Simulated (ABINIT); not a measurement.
# Beyond one shot: SrGaSiH (P3m1), part 2 of 3

Wanted: G0W0 and self-consistent gaps of SrGaSiH (P3m1), with the cost of the cycles.

ABINIT 10.8.3; LDA and many-body steps on it, plane waves. Known limits of the many-body steps: not at the basis limit; mesh may overstate the screening; no spin-orbit coupling; coarse k mesh.

So far. Step 5 (evGW0, cycle 1): Against G0W0 in ABINIT (3×3×2 mesh, 68 bands, screening to 106.1 eV, Godby-Needs plasmon pole), the gap moves by +0.166 eV. This first cycle still uses the starting levels; it takes the full correction, at all points of the mesh, and its linearised value is 1.295 eV. Step 6 (evGW0, cycle 2): Against the cycle before, the gap moves by −0.106 eV.

### Step 7. evGW0, cycle 3

Level of this step: evGW0 on LDA, plane waves, norm-conserving pseudopotentials (ABINIT).

run.abi reads:

```
acell 3*1.0 Angstrom
rprim 
  4.188100000006 -0.000000000001 0.000000000000
  -2.094050000002 3.627000993595 0.000000000000
  0.000000000000 0.000000000000 5.002500000000
ntypat 4
znucl 38 31 14 1
natom 4
typat 1 2 3 4
xred 
  0.000000000000 0.000000000000 0.000000000000
  0.666666666667 0.333333333333 0.549400000000
  0.333333333333 0.666666666667 0.444400000000
  0.666666666667 0.333333333333 0.903100000000
pp_dirpath "pseudos"
pseudos "Sr.upf, Ga.upf, Si.upf, H.upf"
ecut 45
ngkpt 3 3 2
nshiftk 1
shiftk 0 0 0
kptopt 1
chksymbreak 0
istwfk *1
occopt 1
irdwfk 1
optdriver 4
nband 68
gwcalctyp 10
ecutsigx 45
symsigma 1
nkptgw 6
kptgw 
  0.0000000000 0.0000000000 0.0000000000
  0.3333333333 0.0000000000 0.0000000000
  0.3333333333 0.3333333333 0.0000000000
  0.0000000000 0.0000000000 0.5000000000
  0.3333333333 0.0000000000 0.5000000000
  0.3333333333 0.3333333333 0.5000000000
bdgw 
  14 23
  14 23
  14 23
  14 23
  14 23
  14 23
ecuteps 3.9
irdscr 1
ppmodel 1
irdqps 1
indata_prefix "in"
outdata_prefix "out"
tmpdata_prefix "tmp"
```

Launch:

```sh
$ OMP_NUM_THREADS=1 mpirun -n 8 abinit run.abi > log
```

What it wrote:

```text
.Version 10.8.3 of ABINIT. v10.8.2 released Aug 2026.

 Symmetries : space group P3 m 1 (#156); Bravais hP (primitive hexag.)
[... echo of the input left out ...]
== DATASET  1 ==================================================================
-   mpi_nproc: 8, omp_nthreads: 1 (-1 if OMP is not activated)

--- !DatasetInfo
iteration_state: {dtset: 1, }
dimensions: {natom: 4, nkpt: 6, mband: 68, nsppol: 1, nspinor: 1, nspden: 1, mpw: 7415, }
cutoff_energies: {ecut:  45.0, pawecutdg:  -1.0, }
[...]
.  kptgw no:  4; Maximum DeltaE = (   0.013  -0.000) for band index:  2
.  kptgw no:  5; Maximum DeltaE = (   0.013   0.000) for band index:  1
.  kptgw no:  6; Maximum DeltaE = (   0.005   0.000) for band index:  2

== END DATASET(S) ==============================================================
================================================================================

 -outvars: echo values of variables after computation  --------
           etotal      0.0000000000E+00
            nband          68
             nkpt           6
          spgroup         156
 [... the other variables as echoed above ...]

 Calculation completed.
```

Elapsed: 15 s, on 8 MPI ranks of Arm Neoverse V2, shared host; peak memory 1.9 GiB; 2 min of CPU time.

This step gave:

| Quantity | Value |
| --- | --- |
| quasiparticle gap on the mesh | 1.369 eV |
| gap of the density functional on the mesh | 0.6675 eV |
| k of the valence top | 0, 0, 0.5 |
| k of the conduction bottom | 0.3333, 0.3333, 0 |
| least direct quasiparticle gap on the computed points | 1.817 eV |

Against the cycle before, the gap moves by +0.014 eV.

### Step 8. evGW0, cycle 4

run.abi is that of step 7.

What it wrote:

```text
.Version 10.8.3 of ABINIT. v10.8.2 released Aug 2026.

 Symmetries : space group P3 m 1 (#156); Bravais hP (primitive hexag.)
[... echo of the input left out ...]
== DATASET  1 ==================================================================
-   mpi_nproc: 8, omp_nthreads: 1 (-1 if OMP is not activated)

--- !DatasetInfo
iteration_state: {dtset: 1, }
dimensions: {natom: 4, nkpt: 6, mband: 68, nsppol: 1, nspinor: 1, nspden: 1, mpw: 7415, }
cutoff_energies: {ecut:  45.0, pawecutdg:  -1.0, }
[...]
.  kptgw no:  4; Maximum DeltaE = (  -0.002  -0.000) for band index:  2
.  kptgw no:  5; Maximum DeltaE = (  -0.001   0.000) for band index:  1
.  kptgw no:  6; Maximum DeltaE = (  -0.000   0.000) for band index:  1

== END DATASET(S) ==============================================================
================================================================================

 -outvars: echo values of variables after computation  --------
           etotal      0.0000000000E+00
            nband          68
             nkpt           6
          spgroup         156
 [... the other variables as echoed above ...]

 Calculation completed.
```

The job ended after 15 s (8 MPI ranks; peak memory 1.9 GiB).

This step gave:

```yaml
quasiparticle_gap_on_the_mesh: 1.367 eV
gap_of_the_density_functional_on_the_mesh: 0.6675 eV
k_of_the_valence_top: 0, 0, 0.5
k_of_the_conduction_bottom: 0.3333, 0.3333, 0
least_direct_quasiparticle_gap_on_the_computed_points: 1.812 eV
```

Against the cycle before, the gap moves by −0.002 eV.

### Step 9. Screening, 3×3×2 mesh, 68 bands, screening to 106.1 eV

This step: RPA screening on LDA, plane waves, norm-conserving pseudopotentials.

Edit run.abi of step 8 so:

```diff
@@ -25,26 +25,13 @@
 irdwfk 1
-optdriver 4
+optdriver 3
 nband 68
+ecuteps 3.9
+inclvkb 2
+awtr 1
+symchi 1
 gwcalctyp 10
-ecutsigx 45
-symsigma 1
-nkptgw 6
-kptgw 
-  0.0000000000 0.0000000000 0.0000000000
-  0.3333333333 0.0000000000 0.0000000000
-  0.3333333333 0.3333333333 0.0000000000
-  0.0000000000 0.0000000000 0.5000000000
-  0.3333333333 0.0000000000 0.5000000000
-  0.3333333333 0.3333333333 0.5000000000
-bdgw 
-  14 23
-  14 23
-  14 23
-  14 23
-  14 23
-  14 23
-ecuteps 3.9
-irdscr 1
-ppmodel 1
-irdqps 1
+mbpt_sciss 0.720 eV
+nqptdm 1
+qptdm 
+  0 0 0
 indata_prefix "in"
```

What it wrote:

```text
.Version 10.8.3 of ABINIT. v10.8.2 released Aug 2026.

 Symmetries : space group P3 m 1 (#156); Bravais hP (primitive hexag.)
[... echo of the input left out ...]
== DATASET  1 ==================================================================
-   mpi_nproc: 8, omp_nthreads: 1 (-1 if OMP is not activated)

--- !DatasetInfo
iteration_state: {dtset: 1, }
dimensions: {natom: 4, nkpt: 6, mband: 68, nsppol: 1, nspinor: 1, nspden: 1, mpw: 7415, }
cutoff_energies: {ecut:  45.0, pawecutdg:  -1.0, }
electrons: {nelect:   3.60000000E+01, charge:   0.00000000E+00, occopt:   1.00000000E+00, tsmear:   1.00000000E-02, }

 SCREENING: Calculation of the susceptibility and dielectric matrices

 Based on a program developped by R.W. Godby, V. Olevano, G. Onida, and L. Reining.
 Incorporated in ABINIT by V. Olevano, G.-M. Rignanese, and M. Torrent.
.Using double precision arithmetic ; gwpc =  8

[... cell and pseudopotentials left out ...]
--------------------------------------------------------------------------------

 ==== K-mesh for the wavefunctions ====
 Number of points in the irreducible wedge :     6
[... list of points left out ...]
 Together with  6 symmetry operations and time-reversal symmetry
 yields    18 points in the full Brillouin Zone.

 ==== Q-mesh for the screening function ====
 Number of points in the irreducible wedge :     6
[... list of points left out ...]
 Together with  6 symmetry operations and time-reversal symmetry
 yields    18 points in the full Brillouin Zone.

 setmesh: FFT mesh size selected  =    27x   27x   40
          total number of points  =        29160

 vcoul_init : cutoff-mode = AUXILIARY_FUNCTION
 q-points for optical limit:   1
     1)      0.000010    0.000020    0.000030

 Dielectric matrix will be calculated only for some
 selected q points provided by the user through the input variables
 nqptdm and qptdm

- screening: taking advantage of time-reversal symmetry
- Maximum band index for partially occupied states nbvw = 18
- Remaining bands to be divided among processors   nbcw = 50
- Number of bands treated by each node ~6

 rdqps: reading QP wavefunctions of the previous step
        looking for file in_QPS
 file not found, 1st iteration initialized with KS eigenelements

 screening : performing a first self-consistency
 update of the energies in W by a scissor operator
 applying a scissor operator of [eV] :   0.720

 Number of electrons calculated from density =   36.0000; Expected =   36.0000
 average of density, n =  0.070203
 r_s =    1.5038
 omega_plasma =   25.5583 [eV]

 calculating chi0 at frequencies [eV] :
  1    0.000000E+00    0.000000E+00
  2    0.000000E+00    2.555834E+01

--------------------------------------------------------------------------------
  q-point number  1        q = ( 0.000000, 0.000000, 0.000000) [r.l.u.]
--------------------------------------------------------------------------------
[... chi0 elements left out ...]
 For q-point:  0.000010 0.000020 0.000030
  dielectric constant =  29.6572
  dielectric constant without local fields =  32.2358

  Average fulfillment of the sum rule on Im[epsilon] for q-point    1 :     40.54  [%]
[... wings left out ...]
== END DATASET(S) ==============================================================
================================================================================

 -outvars: echo values of variables after computation  --------
           etotal      0.0000000000E+00
            nband          68
             nkpt           6
          spgroup         156
 [... the other variables as echoed above ...]

 Calculation completed.
```

Elapsed: 6.2 s, on 8 MPI ranks; peak memory 1.5 GiB; 48 s of CPU time.

This step gave:

```yaml
eps_infinity_with_local_fields_on_this_mesh_along_the_program_s_q_direction: 29.66
the_same_without_local_fields: 32.24
plasma_frequency: 25.56 eV
plane_waves_in_the_screening_matrix: 201
```

This screening uses the functional's bands under a rigid shift, the mean opening of the cycle before.

### Step 10. Screening, 3×3×2 mesh, 68 bands, screening to 106.1 eV

This step: RPA screening on LDA from quasiparticle energies, plane waves, norm-conserving pseudopotentials.

Edit run.abi of step 9 so:

```diff
@@ -31,7 +31,11 @@
 symchi 1
+irdqps 1
 gwcalctyp 10
-mbpt_sciss 0.720 eV
-nqptdm 1
+nqptdm 5
 qptdm 
-  0 0 0
+  0.3333333333 0.0000000000 0.0000000000
+  0.3333333333 0.3333333333 0.0000000000
+  0.0000000000 0.0000000000 0.5000000000
+  0.3333333333 0.0000000000 0.5000000000
+  0.3333333333 0.3333333333 0.5000000000
 indata_prefix "in"
```

mrgscr.stdin reads:

```
2
merged
q0_SCR
out_SCR
1
```

Launch:

```sh
$ OMP_NUM_THREADS=1 mpirun -n 8 abinit run.abi > log; mrgscr < mrgscr.stdin
```

What it wrote:

```text
.Version 10.8.3 of ABINIT. v10.8.2 released Aug 2026.

 Symmetries : space group P3 m 1 (#156); Bravais hP (primitive hexag.)
[... echo of the input left out ...]
== DATASET  1 ==================================================================
-   mpi_nproc: 8, omp_nthreads: 1 (-1 if OMP is not activated)

--- !DatasetInfo
iteration_state: {dtset: 1, }
dimensions: {natom: 4, nkpt: 6, mband: 68, nsppol: 1, nspinor: 1, nspden: 1, mpw: 7415, }
cutoff_energies: {ecut:  45.0, pawecutdg:  -1.0, }
[...]
q-point number  1        q = ( 0.333333, 0.000000, 0.000000) [r.l.u.]
--------------------------------------------------------------------------------
[... chi0 elements left out ...]
  Average fulfillment of the sum rule on Im[epsilon] for q-point    2 :     46.25  [%]

--------------------------------------------------------------------------------
  q-point number  2        q = ( 0.333333, 0.333333, 0.000000) [r.l.u.]
--------------------------------------------------------------------------------
[... chi0 elements left out ...]
  Average fulfillment of the sum rule on Im[epsilon] for q-point    3 :     43.65  [%]

 [... 3 further q-points ...]
```

Wall time 6.1 s (8 MPI ranks); peak memory 1.2 GiB.

This step gave:

```yaml
plasma_frequency: 25.56 eV
plane_waves_in_the_screening_matrix: 201
```

This screening reads the quasiparticle levels of the cycle before.

### Step 11. evGW, cycle 1

This step: evGW on LDA, plane waves, norm-conserving pseudopotentials.

Edit run.abi of step 10 so:

```diff
@@ -25,12 +25,10 @@
 irdwfk 1
-optdriver 3
+optdriver 4
 nband 68
-ecuteps 3.9
-inclvkb 2
-awtr 1
-symchi 1
-irdqps 1
 gwcalctyp 10
-nqptdm 5
-qptdm 
+ecutsigx 45
+symsigma 1
+nkptgw 6
+kptgw 
+  0.0000000000 0.0000000000 0.0000000000
   0.3333333333 0.0000000000 0.0000000000
@@ -40,2 +38,13 @@
   0.3333333333 0.3333333333 0.5000000000
+bdgw 
+  14 23
+  14 23
+  14 23
+  14 23
+  14 23
+  14 23
+ecuteps 3.9
+irdscr 1
+ppmodel 1
+irdqps 1
 indata_prefix "in"
```

Launch:

```sh
$ OMP_NUM_THREADS=1 mpirun -n 8 abinit run.abi > log
```

What it wrote:

```text
.Version 10.8.3 of ABINIT. v10.8.2 released Aug 2026.

 Symmetries : space group P3 m 1 (#156); Bravais hP (primitive hexag.)
[... echo of the input left out ...]
== DATASET  1 ==================================================================
-   mpi_nproc: 8, omp_nthreads: 1 (-1 if OMP is not activated)

--- !DatasetInfo
iteration_state: {dtset: 1, }
dimensions: {natom: 4, nkpt: 6, mband: 68, nsppol: 1, nspinor: 1, nspden: 1, mpw: 7415, }
cutoff_energies: {ecut:  45.0, pawecutdg:  -1.0, }
[...]
.  kptgw no:  4; Maximum DeltaE = (   0.059   0.000) for band index:  1
.  kptgw no:  5; Maximum DeltaE = (   0.066  -0.000) for band index:  1
.  kptgw no:  6; Maximum DeltaE = (   0.062  -0.000) for band index:  2

== END DATASET(S) ==============================================================
================================================================================

 -outvars: echo values of variables after computation  --------
           etotal      0.0000000000E+00
            nband          68
             nkpt           6
          spgroup         156
 [... the other variables as echoed above ...]

 Calculation completed.
```

Elapsed: 15 s, on 8 MPI ranks; peak memory 1.9 GiB; 1.9 min of CPU time.

This step gave:

```yaml
quasiparticle_gap_on_the_mesh: 1.427 eV
gap_of_the_density_functional_on_the_mesh: 0.6675 eV
k_of_the_valence_top: 0, 0, 0.5
k_of_the_conduction_bottom: 0.3333, 0.3333, 0
least_direct_quasiparticle_gap_on_the_computed_points: 1.876 eV
```

Against G0W0 in ABINIT (3×3×2 mesh, 68 bands, screening to 106.1 eV, Godby-Needs plasmon pole), the gap moves by +0.132 eV.

### Step 12. Screening, 3×3×2 mesh, 68 bands, screening to 106.1 eV

This step: RPA screening on LDA, plane waves, norm-conserving pseudopotentials.

Edit run.abi of step 11 so:

```diff
@@ -25,26 +25,13 @@
 irdwfk 1
-optdriver 4
+optdriver 3
 nband 68
+ecuteps 3.9
+inclvkb 2
+awtr 1
+symchi 1
 gwcalctyp 10
-ecutsigx 45
-symsigma 1
-nkptgw 6
-kptgw 
-  0.0000000000 0.0000000000 0.0000000000
-  0.3333333333 0.0000000000 0.0000000000
-  0.3333333333 0.3333333333 0.0000000000
-  0.0000000000 0.0000000000 0.5000000000
-  0.3333333333 0.0000000000 0.5000000000
-  0.3333333333 0.3333333333 0.5000000000
-bdgw 
-  14 23
-  14 23
-  14 23
-  14 23
-  14 23
-  14 23
-ecuteps 3.9
-irdscr 1
-ppmodel 1
-irdqps 1
+mbpt_sciss 0.792 eV
+nqptdm 1
+qptdm 
+  0 0 0
 indata_prefix "in"
```

What it wrote:

```text
.Version 10.8.3 of ABINIT. v10.8.2 released Aug 2026.

 Symmetries : space group P3 m 1 (#156); Bravais hP (primitive hexag.)
[... echo of the input left out ...]
== DATASET  1 ==================================================================
-   mpi_nproc: 8, omp_nthreads: 1 (-1 if OMP is not activated)

--- !DatasetInfo
iteration_state: {dtset: 1, }
dimensions: {natom: 4, nkpt: 6, mband: 68, nsppol: 1, nspinor: 1, nspden: 1, mpw: 7415, }
cutoff_energies: {ecut:  45.0, pawecutdg:  -1.0, }
[...]
[... chi0 elements left out ...]
 For q-point:  0.000010 0.000020 0.000030
  dielectric constant =  28.8844
  dielectric constant without local fields =  31.3526

  Average fulfillment of the sum rule on Im[epsilon] for q-point    1 :     40.68  [%]
[... wings left out ...]
== END DATASET(S) ==============================================================
================================================================================

 -outvars: echo values of variables after computation  --------
           etotal      0.0000000000E+00
            nband          68
             nkpt           6
          spgroup         156
 [... the other variables as echoed above ...]

 Calculation completed.
```

Wall time 6.2 s (8 MPI ranks); peak memory 1.5 GiB.

This step gave:

```
ε∞ with local fields, on this mesh, along the program's q direction : 28.88
the same without local fields                                       : 31.35
plasma frequency                                                    : 25.56 eV
plane waves in the screening matrix                                 : 201
```

This screening uses the functional's bands under a rigid shift, the mean opening of the cycle before.

(Continued in part 3 of 3.)

[Paths, hosts, dates, memory and timing lines, banners, echoed tables and standing remarks are left out of the program output.]

[Logs are printed without paths, hosts, clocks, repeated set-up lines and the standing remarks that a program may print on its own settings, such as how far it seeks lower states.]

[Runs of the session that timed out or met a known fault of the program may be left out.]

[Hosts, paths, dates, database ids (printed as entryN), source tags and the programs' standing remarks are cut or masked in the printed files.]

[G0W0 gaps are taken among the corrected bands and points alone; a level outside them can change the order at an edge.]

[Where the unnamed code stands beside ABINIT at settings called matched, ABINIT's density can come from a denser mesh and the files from another edition; pairs whose starting gaps differed by over 0.03 eV were left out, so agreement reads better than it is.]
